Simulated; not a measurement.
**Lattice dynamics of TiO2 (Rutile, P4_2/mnm)**

How does TiO2 (Rutile, P4_2/mnm) vibrate, and is this structure a minimum?

Calculated with an electronic-structure code; DFT PBE, scalar-relativistic, plane waves, PAW.

**What experiment says.**

“Strain-stabilized superconductivity” (2020, arxiv:2005.06543) quotes from earlier work for TiO2, rutile (bulk substrate material, quoted from earlier work): lattice constant a 4.594 Å [literature value for the substrate]; lattice constant c 2.959 Å [literature value for the substrate].

For TiO2, rutile (bulk crystal), “Polaron-induced phonon localization and stiffening in rutile TiO2” (2016, arxiv:1612.05679) quotes earlier work: band gap (experimental band gap, quoted) 3.03 eV [literature value quoted in passing in the theory discussion; measurement method and …].

## (1) Starting point

The structure is tetragonal, space group P4_2/mnm (No. 136). The conventional cell has a = 4.592 Å, b = 4.592 Å, c = 2.957 Å, α = 90.00°, β = 90.00°, γ = 90.00°. Nearest to Ti lie 6 O at 1.95 to 1.98 Å. Nearest to O lie 3 Ti at 1.95 to 1.98 Å. Farther neighbours and most contacts between anions are not listed.

## (2) Bringing the structure to rest

Harmonic phonons are second derivatives at a point where the forces vanish, and they are wanted at zero stress, so atoms and cell are relaxed first.

input.yaml

```yaml
crystal:
  lattice:
    - [4.5922, 0.0, 0.0]
    - [0.0, 4.5922, 0.0]
    - [0.0, 0.0, 2.9574]
  atoms:
    - { symbol: Ti, position: [0.0, 0.0, 0.0] }
    - { symbol: Ti, position: [0.5, 0.5, 0.5] }
    - { symbol: O, position: [0.30496, 0.30496, 0.0] }
    - { symbol: O, position: [0.19504, 0.80496, 0.5] }
    - { symbol: O, position: [0.69504, 0.69504, 0.0] }
    - { symbol: O, position: [0.80496, 0.19504, 0.5] }
kpoints:
  mp_grid: { grid: [6, 6, 8] }
hamiltonian:
  xc: pbe
scf:
  occupations: { method: gaussian, width: 0.02 }
output:
  forces: true
  stress: true
  eigenvalues: true
  write_density: true
  write_potential: true
  elf: true
  volumetric_format: npy
relax:
  adjacent_minimum: "off"
  f_tol: 0.005
  max_steps: 80
  cell: { stress_tol: 0.05 }
```

Command:

```sh
> dft run input.yaml --threads 4 --pin off --max-ram 8192MiB --backend cpu --events-out ev --progress --plain --runs-dir out
```

Numbers of over 12 decimals in the logs are rounded to 6 here.

The program printed:

```text
Engine: dft, x86_64-unknown-linux-gnu
Pseudopotentials: kind: paw
Pseudopotential: Ti, paw, valence charge 12, recommended cutoff 420 eV (normal), Ti.paw
Pseudopotential: O, paw, valence charge 6, recommended cutoff 420 eV (normal), O.paw
Functional definition: PBE
  parameter kappa = 0.804
  parameter beta = 0.066725
  exchange = pbe_x(kappa = kappa, mu = beta*pi^2/3)
  correlation = pbe_c(beta = beta)
Crystal: 6 atoms, lattice volume = 62.367 Å³
Basis set: ecut = 420 eV, 1217 PW (Γ), exchange–correlation on 64×64×40 points (8 copies of the dense FFT grid, shifted against one another)
Bands: 30, of which v1, the nominal top of the filled ones, is band 24 counted from 1 (23 counted from 0)
Symmetry: 16 space group operations
Space group: P42/mnm (ITA 136), of the structure as read, at distance tolerance 4.0e-5 Å
k-points: 50 of 288
Non-local potential: Ti, projectors of the file, l = 0: 3, l = 1: 2, l = 2: 3, l = 3: 1
Non-local potential: O, projectors of the file, l = 0: 2, l = 1: 2, l = 2: 1
PAW form: soft (Blöchl's): semilocal exchange-correlation on the pseudo side does not see the compensation charge
PAW one-centre angular grid: Ti, 590 points (default); XC on 64 Gauss nodes
PAW one-centre angular grid: O, 110 points (default); XC on 64 Gauss nodes
Initial density: superposition of atomic densities (neutral atoms: chi_scale 0, normalization atom), corrected by the library's trained network
Initial wavefunctions: pseudopotential atomic-orbital guess
Functional: x = pbe(κ = 0.804, μ = 0.219515), c = pbe(β = 0.066725)
SCF iter   1: F=—  HF=-7277.278013 eV  |F-HF|=—  |Δ(HF+E_count)|=         —  Δρ=2.15e-3  dr2=1.76e-3  ethr=1.77e-3  ⟨swp⟩=5.7  Hψ=6151  notcnv=0
preconditioner: auto → Resta (q_TF=auto, 2.612 Å⁻¹)  ε∞=9.0  [insulator: Δε(μ)=1.877 eV  Ē_g=9.431 eV  σ=0.020 eV  W_gap=1.00  n_scr=18 (ndim 8)  ℏωp=26.6 eV  f_vac=0.017  D(μ)=0.00/eV (n_scr^D=0)  ε∞_Penn≈9.0]
SCF iter   2: F=—  HF=-7277.278734 eV  |F-HF|=—  |Δ(HF+E_count)|=   7.20e-4  Δρ=1.29e-3  dr2=5.43e-4  ethr=3.66e-6  ⟨swp⟩=2.5  Hψ=2923  notcnv=0  defer=74
SCF iter   3: F=—  HF=-7277.278980 eV  |F-HF|=—  |Δ(HF+E_count)|=   2.47e-4  Δρ=6.38e-4  dr2=1.48e-4  ethr=1.13e-6  ⟨swp⟩=2.0  Hψ=2244  notcnv=0  defer=74
SCF iter   4: F=—  HF=-7277.279127 eV  |F-HF|=—  |Δ(HF+E_count)|=   1.46e-4  Δρ=1.77e-4  dr2=1.64e-5  ethr=3.08e-7  ⟨swp⟩=2.3  Hψ=2257  notcnv=0  defer=74
SCF iter   5: F=—  HF=-7277.279120 eV  |F-HF|=—  |Δ(HF+E_count)|=   6.63e-6  Δρ=3.42e-5  dr2=8.06e-7  ethr=3.43e-8  ⟨swp⟩=2.0  Hψ=2051  notcnv=0  defer=74
SCF iter   6: F=-7277.279120 eV  HF=-7277.279120 eV  |F-HF|=5.07e-8  |Δ(HF+E_count)|=   2.93e-7  Δρ=9.44e-6  dr2=7.04e-8  ethr=2.08e-10  ⟨swp⟩=9.1  Hψ=10094  notcnv=0
SCF 1 converged in 6 iterations: F = -7277.279120 eV  dr2 = 7.04e-8
  greatest PAW one-centre occupation: 0.999 electrons in one spin orbital (limit 2), on the Ti atom at site 1 (counted from 0), in its partial waves of l = 0
relax step   1: F+E_penalty+E_count = -7277.27912029 eV  Δ(F+E_penalty+E_count) = +0.000e0 eV  max|allowed force component| = 7.004e-2 eV/Å  Δτ_max = 0.0000 Å  P = +5.386 GPa  Ω = 62.367 Å³  (6 SCF iters, dr2 threshold 1.00e-7 eV, accepted)
Crystal: 6 atoms, lattice volume = 63.393 Å³
Basis set: ecut = 420 eV, 1241 PW (Γ), exchange–correlation on 64×64×40 points (8 copies of the dense FFT grid, shifted against one another)
Initial density: handed on by an earlier stage of this run
Initial wavefunctions: those handed on with the density
iter 1 solved again at ethr=1.36e-5 eV; its pass at ethr=3.10e-3 eV (dr2=6.54e-3 eV) is discarded
SCF iter   1: F=—  HF=-7277.298365 eV  |F-HF|=—  |Δ(HF+E_count)|=         —  Δρ=3.55e-3  dr2=6.84e-3  ethr=1.36e-5  ⟨swp⟩=1.1  Hψ=8297  notcnv=0
preconditioner: auto → Resta (q_TF=auto, 2.605 Å⁻¹)  ε∞=9.0  [insulator: Δε(μ)=1.825 eV  Ē_g=9.327 eV  σ=0.020 eV  W_gap=1.00  n_scr=18 (ndim 8)  ℏωp=26.4 eV  f_vac=0.027  D(μ)=0.00/eV (n_scr^D=0)  ε∞_Penn≈9.0]
SCF iter   2: F=—  HF=-7277.297274 eV  |F-HF|=—  |Δ(HF+E_count)|=   1.09e-3  Δρ=1.81e-3  dr2=2.19e-3  ethr=1.36e-5  ⟨swp⟩=2.0  Hψ=2600  notcnv=0
SCF iter   3: F=—  HF=-7277.296981 eV  |F-HF|=—  |Δ(HF+E_count)|=   2.93e-4  Δρ=6.79e-4  dr2=3.54e-4  ethr=4.56e-6  ⟨swp⟩=2.0  Hψ=2377  notcnv=0
SCF iter   4: F=—  HF=-7277.296998 eV  |F-HF|=—  |Δ(HF+E_count)|=   1.73e-5  Δρ=2.09e-4  dr2=4.12e-5  ethr=7.37e-7  ⟨swp⟩=2.3  Hψ=2209  notcnv=0
SCF iter   5: F=—  HF=-7277.297011 eV  |F-HF|=—  |Δ(HF+E_count)|=   1.34e-5  Δρ=4.50e-5  dr2=1.38e-6  ethr=8.59e-8  ⟨swp⟩=2.0  Hψ=2212  notcnv=0
SCF iter   6: F=-7277.297013 eV  HF=-7277.297013 eV  |F-HF|=3.83e-8  |Δ(HF+E_count)|=   1.60e-6  Δρ=1.06e-5  dr2=9.05e-8  ethr=1.25e-9  ⟨swp⟩=9.5  Hψ=10201  notcnv=0
SCF 2 converged in 6 iterations: F = -7277.297013 eV  dr2 = 9.05e-8
relax step   2: F+E_penalty+E_count = -7277.29701302 eV  Δ(F+E_penalty+E_count) = -1.789e-2 eV  max|allowed force component| = 3.037e-2 eV/Å  Δτ_max = 0.0032 Å  P = +1.415 GPa  Ω = 63.393 Å³  energy of the carried Pulay correction = -4.693e-3 eV  (6 SCF iters, dr2 threshold 6.00e-7 eV, accepted)
Crystal: 6 atoms, lattice volume = 63.806 Å³
iter 1 solved again at ethr=1.89e-6 eV; its pass at ethr=3.10e-3 eV (dr2=9.08e-4 eV) is discarded
SCF iter   1: F=—  HF=-7277.297329 eV  |F-HF|=—  |Δ(HF+E_count)|=         —  Δρ=1.20e-3  dr2=7.68e-4  ethr=1.89e-6  ⟨swp⟩=2.0  Hψ=8025  notcnv=0
preconditioner: auto → Resta (q_TF=auto, 2.602 Å⁻¹)  ε∞=9.0  [insulator: Δε(μ)=1.841 eV  Ē_g=9.300 eV  σ=0.020 eV  W_gap=1.00  n_scr=18 (ndim 8)  ℏωp=26.3 eV  f_vac=0.025  D(μ)=0.00/eV (n_scr^D=0)  ε∞_Penn≈9.0]
SCF iter   2: F=—  HF=-7277.297207 eV  |F-HF|=—  |Δ(HF+E_count)|=   1.21e-4  Δρ=6.07e-4  dr2=2.53e-4  ethr=1.60e-6  ⟨swp⟩=2.0  Hψ=2300  notcnv=0
SCF iter   3: F=—  HF=-7277.297212 eV  |F-HF|=—  |Δ(HF+E_count)|=   4.57e-6  Δρ=2.48e-4  dr2=4.41e-5  ethr=5.27e-7  ⟨swp⟩=2.1  Hψ=1865  notcnv=0
SCF iter   4: F=—  HF=-7277.297212 eV  |F-HF|=—  |Δ(HF+E_count)|=   4.88e-8  Δρ=8.27e-5  dr2=5.85e-6  ethr=9.19e-8  ⟨swp⟩=2.6  Hψ=2327  notcnv=0
SCF iter   5: F=-7277.297215 eV  HF=-7277.297214 eV  |F-HF|=2.42e-7  |Δ(HF+E_count)|=   2.24e-6  Δρ=1.83e-5  dr2=2.50e-7  ethr=1.25e-9  ⟨swp⟩=6.4  Hψ=9433  notcnv=0
SCF 3 converged in 5 iterations: F = -7277.297215 eV  dr2 = 2.50e-7
  greatest PAW one-centre occupation: 0.999 electrons in one spin orbital (limit 2), on the Ti atom at site 0 (counted from 0), in its partial waves of l = 0
relax step   3: F+E_penalty+E_count = -7277.29721456 eV  Δ(F+E_penalty+E_count) = -2.015e-4 eV  max|allowed force component| = 1.549e-2 eV/Å  Δτ_max = 0.0028 Å  P = -0.050 GPa  Ω = 63.806 Å³  energy of the carried Pulay correction = -6.557e-3 eV  (5 SCF iters, dr2 threshold 6.00e-7 eV, accepted)
[...]
relax step   4: F+E_penalty+E_count = -7277.29724925 eV  Δ(F+E_penalty+E_count) = -3.469e-5 eV  max|allowed force component| = 1.381e-2 eV/Å  Δτ_max = 0.0002 Å  P = -0.062 GPa  Ω = 63.825 Å³  energy of the carried Pulay correction = -6.642e-3 eV  (4 SCF iters, dr2 threshold 3.62e-7 eV, accepted)
[...]
relax step   5: F+E_penalty+E_count = -7277.29727961 eV  Δ(F+E_penalty+E_count) = -3.036e-5 eV  max|allowed force component| = 2.855e-5 eV/Å  Δτ_max = 0.0011 Å  P = +0.000 GPa  Ω = 63.832 Å³  energy of the carried Pulay correction = -6.673e-3 eV  (5 SCF iters, dr2 threshold 9.59e-8 eV, accepted)
[...]
relax step   6: F+E_penalty+E_count = -7277.30511036 eV  Δ(F+E_penalty+E_count) = -7.831e-3 eV  max|allowed force component| = 1.097e-4 eV/Å  Δτ_max = 0.0000 Å  P = +0.216 GPa  Ω = 63.832 Å³  stress off target by 2.56e-1 GPa  SCF on the basis re-selected at this cell (its energy is not comparable with the rows above)  (6 SCF iters)
[...]
relax step   7: F+E_penalty+E_count = -7277.30485338 eV  Δ(F+E_penalty+E_count) = +2.570e-4 eV  max|allowed force component| = 3.596e-6 eV/Å  Δτ_max = 0.0003 Å  P = +0.008 GPa  Ω = 63.901 Å³  energy of the carried Pulay correction = -3.168e-4 eV  (4 SCF iters, dr2 threshold 1.64e-7 eV, accepted)
iter 1 solved again at ethr=9.64e-9 eV; its pass at ethr=3.10e-3 eV (dr2=4.62e-6 eV) is discarded
SCF iter   1: F=—  HF=-7277.305135 eV  |F-HF|=—  |Δ(HF+E_count)|=         —  Δρ=1.80e-5  dr2=1.37e-7  ethr=9.64e-9  ⟨swp⟩=3.0  Hψ=10258  notcnv=0
preconditioner: auto → Resta (q_TF=auto, 2.601 Å⁻¹)  ε∞=9.0  [insulator: Δε(μ)=1.860 eV  Ē_g=9.304 eV  σ=0.020 eV  W_gap=1.00  n_scr=18 (ndim 8)  ℏωp=26.3 eV  f_vac=0.024  D(μ)=0.00/eV (n_scr^D=0)  ε∞_Penn≈9.0]
SCF iter   2: F=—  HF=-7277.305164 eV  |F-HF|=—  |Δ(HF+E_count)|=   2.88e-5  Δρ=1.14e-5  dr2=6.52e-8  ethr=2.86e-10  ⟨swp⟩=2.1  Hψ=2542  notcnv=0
SCF iter   3: F=—  HF=-7277.305164 eV  |F-HF|=—  |Δ(HF+E_count)|=   4.27e-8  Δρ=2.81e-6  dr2=3.56e-9  ethr=1.36e-10  ⟨swp⟩=2.0  Hψ=2098  notcnv=0
SCF iter   4: F=—  HF=-7277.305164 eV  |F-HF|=—  |Δ(HF+E_count)|=   2.21e-9  Δρ=1.82e-6  dr2=1.35e-9  ethr=7.41e-12  ⟨swp⟩=3.0  Hψ=3059  notcnv=0
SCF iter   5: F=—  HF=-7277.305164 eV  |F-HF|=—  |Δ(HF+E_count)|=  4.17e-10  Δρ=1.14e-6  dr2=7.84e-10  ethr=2.82e-12  ⟨swp⟩=2.0  Hψ=2300  notcnv=0
SCF iter   6: F=—  HF=-7277.305164 eV  |F-HF|=—  |Δ(HF+E_count)|=  1.03e-10  Δρ=3.16e-7  dr2=8.01e-11  ethr=1.63e-12  ⟨swp⟩=2.0  Hψ=1805  notcnv=0
SCF iter   7: F=-7277.305164 eV  HF=-7277.305164 eV  |F-HF|=9.09e-13  |Δ(HF+E_count)|=  2.91e-11  Δρ=8.27e-8  dr2=4.67e-12  ethr=1.00e-12  ⟨swp⟩=5.1  Hψ=6102  notcnv=0
SCF 8 converged in 7 iterations: F = -7277.305164 eV  dr2 = 4.67e-12
relax step   8: F+E_penalty+E_count = -7277.30516413 eV  Δ(F+E_penalty+E_count) = -3.108e-4 eV  max|allowed force component| = 2.171e-5 eV/Å  Δτ_max = 0.0000 Å  P = +0.012 GPa  Ω = 63.901 Å³  stress off target by 1.62e-2 GPa  SCF on the basis re-selected at this cell (its energy is not comparable with the rows above)  (7 SCF iters)
basis re-selected at this cell: Δ(F+E_penalty+E_count) = -3.108e-4 eV, ΔP = +0.004 GPa vs the last step (what re-selecting the basis moved, of the pressure what is left beyond the Pulay correction that the steps carried, after the strain that the cell walked since its last selection, with what the two solves' SCF thresholds leave and, on support functions, any second-order correction that the steps lacked; it is no m [...]
SCF converged after 7 iterations
Free energy (F): -7277.305164 eV
Harris-Foulkes:  -7277.305164 eV  (|F-HF|=9.09e-13)
Internal energy: -7277.305164 eV  (E = F + TS)
E sigma→0 (E₀):  -7277.305164 eV
Fermi energy:    9.691354 eV
--- Per-component energies (eV) ---
  E_band       = -406.861500
  E_kinetic    = 1244.039500
  E_local      = -3130.392898  (includes V_loc(G=0)·N_el)
  E_nonlocal   = 196.260881
  E_hartree    = 1190.686936
  E_xc         = -492.100715
  E_vxc        = -623.173203  (∫ρ·V_xc dr)
  E_paw        = -2721.453449  (= ΣΔE_a)
  E_vpaw       = -474.979932  (= ΣTr[D̂ρ^β])
  E_aug_tail   = 0.010243  (compensation charges beyond the density's cutoff)
  E_ewald      = -3564.355661
  E_smearing   = -0.000000  (= −TS)
  E_closure    = 0.000000  (closes the sum)
  Σ components = -7277.305164   (vs F -7277.305164, Δ=0.00e0)
--- Forces (eV/Å), atoms counted from 1 ---
  atom   1  Ti     0.00000000    -0.00000000     0.00000000
  atom   2  Ti     0.00000000     0.00000000     0.00000000
  atom   3  O     -0.00002171    -0.00002171     0.00000000
  atom   4  O      0.00002171    -0.00002171     0.00000000
  atom   5  O      0.00002171     0.00002171     0.00000000
  atom   6  O     -0.00002171     0.00002171     0.00000000
  max |Σ_I F_I| component: 9.76e-19 eV/Å
--- Stress (GPa, compression-positive) ---
        0.016223       0.000000       0.000000
        0.000000       0.016223       0.000000
        0.000000       0.000000       0.002603
  P = ⅓ Tr σ = 0.0117 GPa (0.117 kbar)
--- Band table (eV; the first three rows and the last of 50) ---
  k-point 0: bands = [... 20 lower, 8.1005, 8.3346, 8.3346, 8.7616, 10.6211, 10.9059, 11.1741, 11.2500, ... 2 higher]
  k-point 1: bands = [... 20 lower, 7.4837, 8.0345, 8.0345, 8.6980, 10.9800, 11.0473, 11.0684, 11.4384, ... 2 higher]
  k-point 2: bands = [... 20 lower, 7.0274, 7.3200, 7.3200, 8.3551, 10.9651, 11.2874, 11.5666, 11.8513, ... 2 higher]
  k-point 49: bands = [... 20 lower, 7.5537, 7.5537, 8.0955, 8.0955, 11.3174, 11.3174, 11.9312, 11.9312, ... 2 higher]
--- Relaxed structure (6 steps of the walk, 6 accepted, 2 SCFs on fresh bases) ---
  F+E_penalty+E_count = -7277.30516413 eV   max|allowed force component| = 2.171e-5 eV/Å   (the final SCF, on the basis selected at the relaxed cell)
  cell:  # Å, volume = 63.9012 Å³
    - [4.643256, 0, 0.0]
    - [0, 4.643256, 0.0]
    - [0.0, 0.0, 2.963903]
  atoms:
    - { symbol: Ti, position: [0, 0, 0.0] }
    - { symbol: Ti, position: [0.5, 0.5, 0.5] }
    - { symbol: O, position: [0.305128, 0.305128, 0.0] }
    - { symbol: O, position: [0.194872, 0.805128, 0.5] }
    - { symbol: O, position: [0.694872, 0.694872, 0.0] }
    - { symbol: O, position: [0.805128, 0.194872, 0.5] }
```

The job ended after 41 s (4 threads of Intel Xeon at 2.50GHz (Skylake/Cascade Lake), shared host; peak memory 0.46 GiB).

Relaxation path:

```csv
step,energy less that of the first step (eV),largest force component (eV/Å),pressure (GPa),volume (Å³)
1,0.0000,0.0700,5.39,62.37
2,-0.0179,0.0304,1.42,63.39
3,-0.0181,0.0155,-0.05,63.81
4,-0.0181,0.0138,-0.06,63.82
5,-0.0182,0.0000,0.00,63.83
6*,-0.0260,0.0001,0.22,63.83
7,-0.0257,0.0000,0.01,63.90
8*,-0.0260,0.0000,0.01,63.90
```

Relaxation steps marked * repeat the geometry before them on a plane-wave basis chosen anew for their cell, so energy and pressure can jump there.

The run keeps the 16 symmetry operations that it works with, so distortions that break them were not tested.

```csv
"conventional cell, symmetrised",before,after,change
a (Å),4.592,4.643,+1.1 %
b (Å),4.592,4.643,+1.1 %
c (Å),2.957,2.964,+0.2 %
volume (Å³/atom),10.39,10.65,+2.5 %
```

The relaxed structure:

```xyz
6
Lattice="4.6433 0.0000 0.0000 0.0000 4.6433 0.0000 0.0000 0.0000 2.9639" Properties=species:S:1:pos:R:3 pbc="T T T"
Ti    0.0000    0.0000    0.0000
Ti    2.3216    2.3216    1.4820
O     1.4168    1.4168    0.0000
O     0.9048    3.7384    1.4820
O     3.2265    3.2265    0.0000
O     3.7384    0.9048    1.4820
```

This step gave:

| Item | Value |
| --- | --- |
| pressure | 0.01168 GPa |
| gap on the k-mesh | 1.860 eV |
| volume per atom | 10.65 Å³ |
| direct gap on mesh | 1.860 eV |

Valence density in the ab plane at fractional z = 0.000, with atoms of Ti and O within 0.2 Å of it. It is the smooth field of the valence electrons, not physical close to the nuclei.

Ten even steps from '_' (0.04 × 1e0 e/Å³) to '@' (9.63 × 1e0 e/Å³), each cell a mean:
```
%%++..__________________::##
--..____________________..::
________________..::::..____
________________::****::____
________________::****::____
________________..::::..____
____________________________
______......________________
______--++--..______________
____..==##++..______________
____..--==--..______________
....__....________________..
**==..__________________..++
@@**..__________________--%%
```
Columns run along a (4.6 Å), rows up along b (4.6 Å). Atoms in or near the plane, at fractional coordinates: Ti at (0.00, 0.00), O at (0.31, 0.31), O at (0.69, 0.69).

ELF in the ab plane at fractional z = 0.000, with atoms of Ti and O within 0.2 Å of it. It is the smooth field of the valence electrons, not physical close to the nuclei.

Values, 14 rows by 14 columns, each cell a mean:
```
0.30 0.56 0.38 0.05 0.03 0.02 0.02 0.08 0.24 0.34 0.23 0.18 0.54 0.49
0.56 0.45 0.16 0.04 0.04 0.02 0.05 0.34 0.62 0.73 0.68 0.36 0.32 0.54
0.19 0.10 0.05 0.05 0.04 0.03 0.15 0.60 0.79 0.80 0.80 0.73 0.36 0.18
0.04 0.03 0.04 0.04 0.03 0.05 0.27 0.72 0.78 0.54 0.52 0.80 0.68 0.23
0.04 0.03 0.03 0.03 0.04 0.06 0.25 0.69 0.77 0.54 0.54 0.80 0.73 0.34
0.03 0.02 0.05 0.10 0.15 0.13 0.15 0.47 0.73 0.77 0.78 0.79 0.62 0.24
0.02 0.07 0.26 0.48 0.56 0.43 0.20 0.19 0.47 0.69 0.72 0.60 0.34 0.08
0.05 0.32 0.65 0.79 0.80 0.76 0.56 0.20 0.15 0.25 0.27 0.15 0.05 0.02
0.11 0.50 0.78 0.77 0.61 0.72 0.76 0.43 0.13 0.06 0.05 0.03 0.02 0.02
0.10 0.50 0.80 0.69 0.36 0.61 0.80 0.56 0.15 0.04 0.03 0.04 0.04 0.03
0.08 0.26 0.68 0.79 0.69 0.77 0.79 0.48 0.10 0.03 0.04 0.05 0.04 0.05
0.45 0.32 0.31 0.68 0.80 0.78 0.65 0.26 0.05 0.03 0.04 0.05 0.16 0.38
0.50 0.59 0.32 0.26 0.50 0.50 0.32 0.07 0.02 0.03 0.03 0.10 0.45 0.56
0.08 0.50 0.45 0.08 0.10 0.11 0.05 0.02 0.03 0.04 0.04 0.19 0.56 0.30
```
Columns run along a (4.6 Å), rows up along b (4.6 Å). Atoms in or near the plane, at fractional coordinates: Ti at (0.00, 0.00), O at (0.31, 0.31), O at (0.69, 0.69).

Electrostatic potential energy in the ab plane at fractional z = 0.000, with atoms of Ti and O within 0.2 Å of it. With pseudopotentials it is smooth inside the atoms' cores, unlike the true potential.

Ten even steps from '0' (-35 eV) to '9' (15 eV), each cell a mean:
```
01379999998621
23689999988752
56899999733676
88999998300388
99999998300389
99999998633799
99999988888999
99975688999999
99720169999999
99600059999999
78720279999987
34676799999863
12489999998631
01379999998520
```
Columns run along a (4.6 Å; values clipped at the 3rd and 97th percentile), rows up along b (4.6 Å). Atoms in or near the plane, at fractional coordinates: Ti at (0.00, 0.00), O at (0.31, 0.31), O at (0.69, 0.69).

In this step the volume went from 10.39 to 10.65 Å³/atom.

## (3) Tight relaxation

Phonons need a cell at rest on their own settings, so the relaxation is repeated with tight tolerances on forces and stress, using the mesh and the filling of the phonon run that follows.

input.yaml

```yaml
crystal:
  lattice:
    - [4.6432563337, 0.0, 0.0]
    - [0.0, 4.6432563337, 0.0]
    - [0.0, 0.0, 2.9639030974]
  atoms:
    - { symbol: Ti, position: [0.0, 0.0, 0.0] }
    - { symbol: Ti, position: [0.5, 0.5, 0.5] }
    - { symbol: O, position: [0.3051283174, 0.3051283174, 0.0] }
    - { symbol: O, position: [0.1948716826, 0.8051283174, 0.5] }
    - { symbol: O, position: [0.6948716826, 0.6948716826, 0.0] }
    - { symbol: O, position: [0.8051283174, 0.1948716826, 0.5] }
kpoints:
  mp_grid: { grid: [6, 6, 8] }
hamiltonian:
  xc: pbe
scf:
  occupations: { method: fixed }
output:
  forces: true
  stress: true
  eigenvalues: true
relax:
  adjacent_minimum: "off"
  f_tol: 0.001
  max_steps: 60
  cell: { stress_tol: 0.01 }
```

The program printed:

```text
[...]
Crystal: 6 atoms, lattice volume = 63.901 Å³
Basis set: ecut = 420 eV, 1241 PW (Γ), exchange–correlation on 64×64×40 points (8 copies of the dense FFT grid, shifted against one another)
Bands: 30, of which v1, the nominal top of the filled ones, is band 24 counted from 1 (23 counted from 0)
Symmetry: 16 space group operations
[...]
k-points: 50 of 288
[...]
cell:  # Å, volume = 63.9039 Å³
    - [4.643409, 0.0, 0.0]
    - [0.0, 4.643409, 0.0]
    - [0.0, 0.0, 2.963833]
  atoms:
    - { symbol: Ti, position: [0, 0, 0.0] }
    - { symbol: Ti, position: [0.5, 0.5, 0.5] }
    - { symbol: O, position: [0.305125, 0.305125, 0.0] }
    - { symbol: O, position: [0.194875, 0.805125, 0.5] }
    - { symbol: O, position: [0.694875, 0.694875, 0.0] }
    - { symbol: O, position: [0.805125, 0.194875, 0.5] }
[key lines of the parts left out:]
SCF converged after 7 iterations
Free energy (F): -7277.305152 eV
Fermi energy:    8.760844 eV
P = ⅓ Tr σ = 0.0035 GPa (0.035 kbar)
```

It took 13 s on 4 threads; peak memory 0.45 GiB; 39 s of CPU time.

Little changed from the start: no atom moved by 0.005 Å and no cell edge by 0.1 %.

This step gave:

| Property | Result |
| --- | --- |
| pressure | 0.003521 GPa |
| gap on the k-mesh | 1.859 eV |
| direct gap on mesh | 1.859 eV |

The largest force component left is 0.40 meV/Å and the pressure is 0.004 GPa, within the tolerances set. The cell now holds 10.65 Å³/atom.

(Continued in part 2 of 2.)

[Logs are printed without paths, hosts, clocks, repeated set-up lines and the standing remarks that a program may print on its own settings, such as how far it seeks lower states.]

[Hosts, paths, dates, database ids (printed as entryN), source tags and the programs' standing remarks are cut or masked in the printed files.]
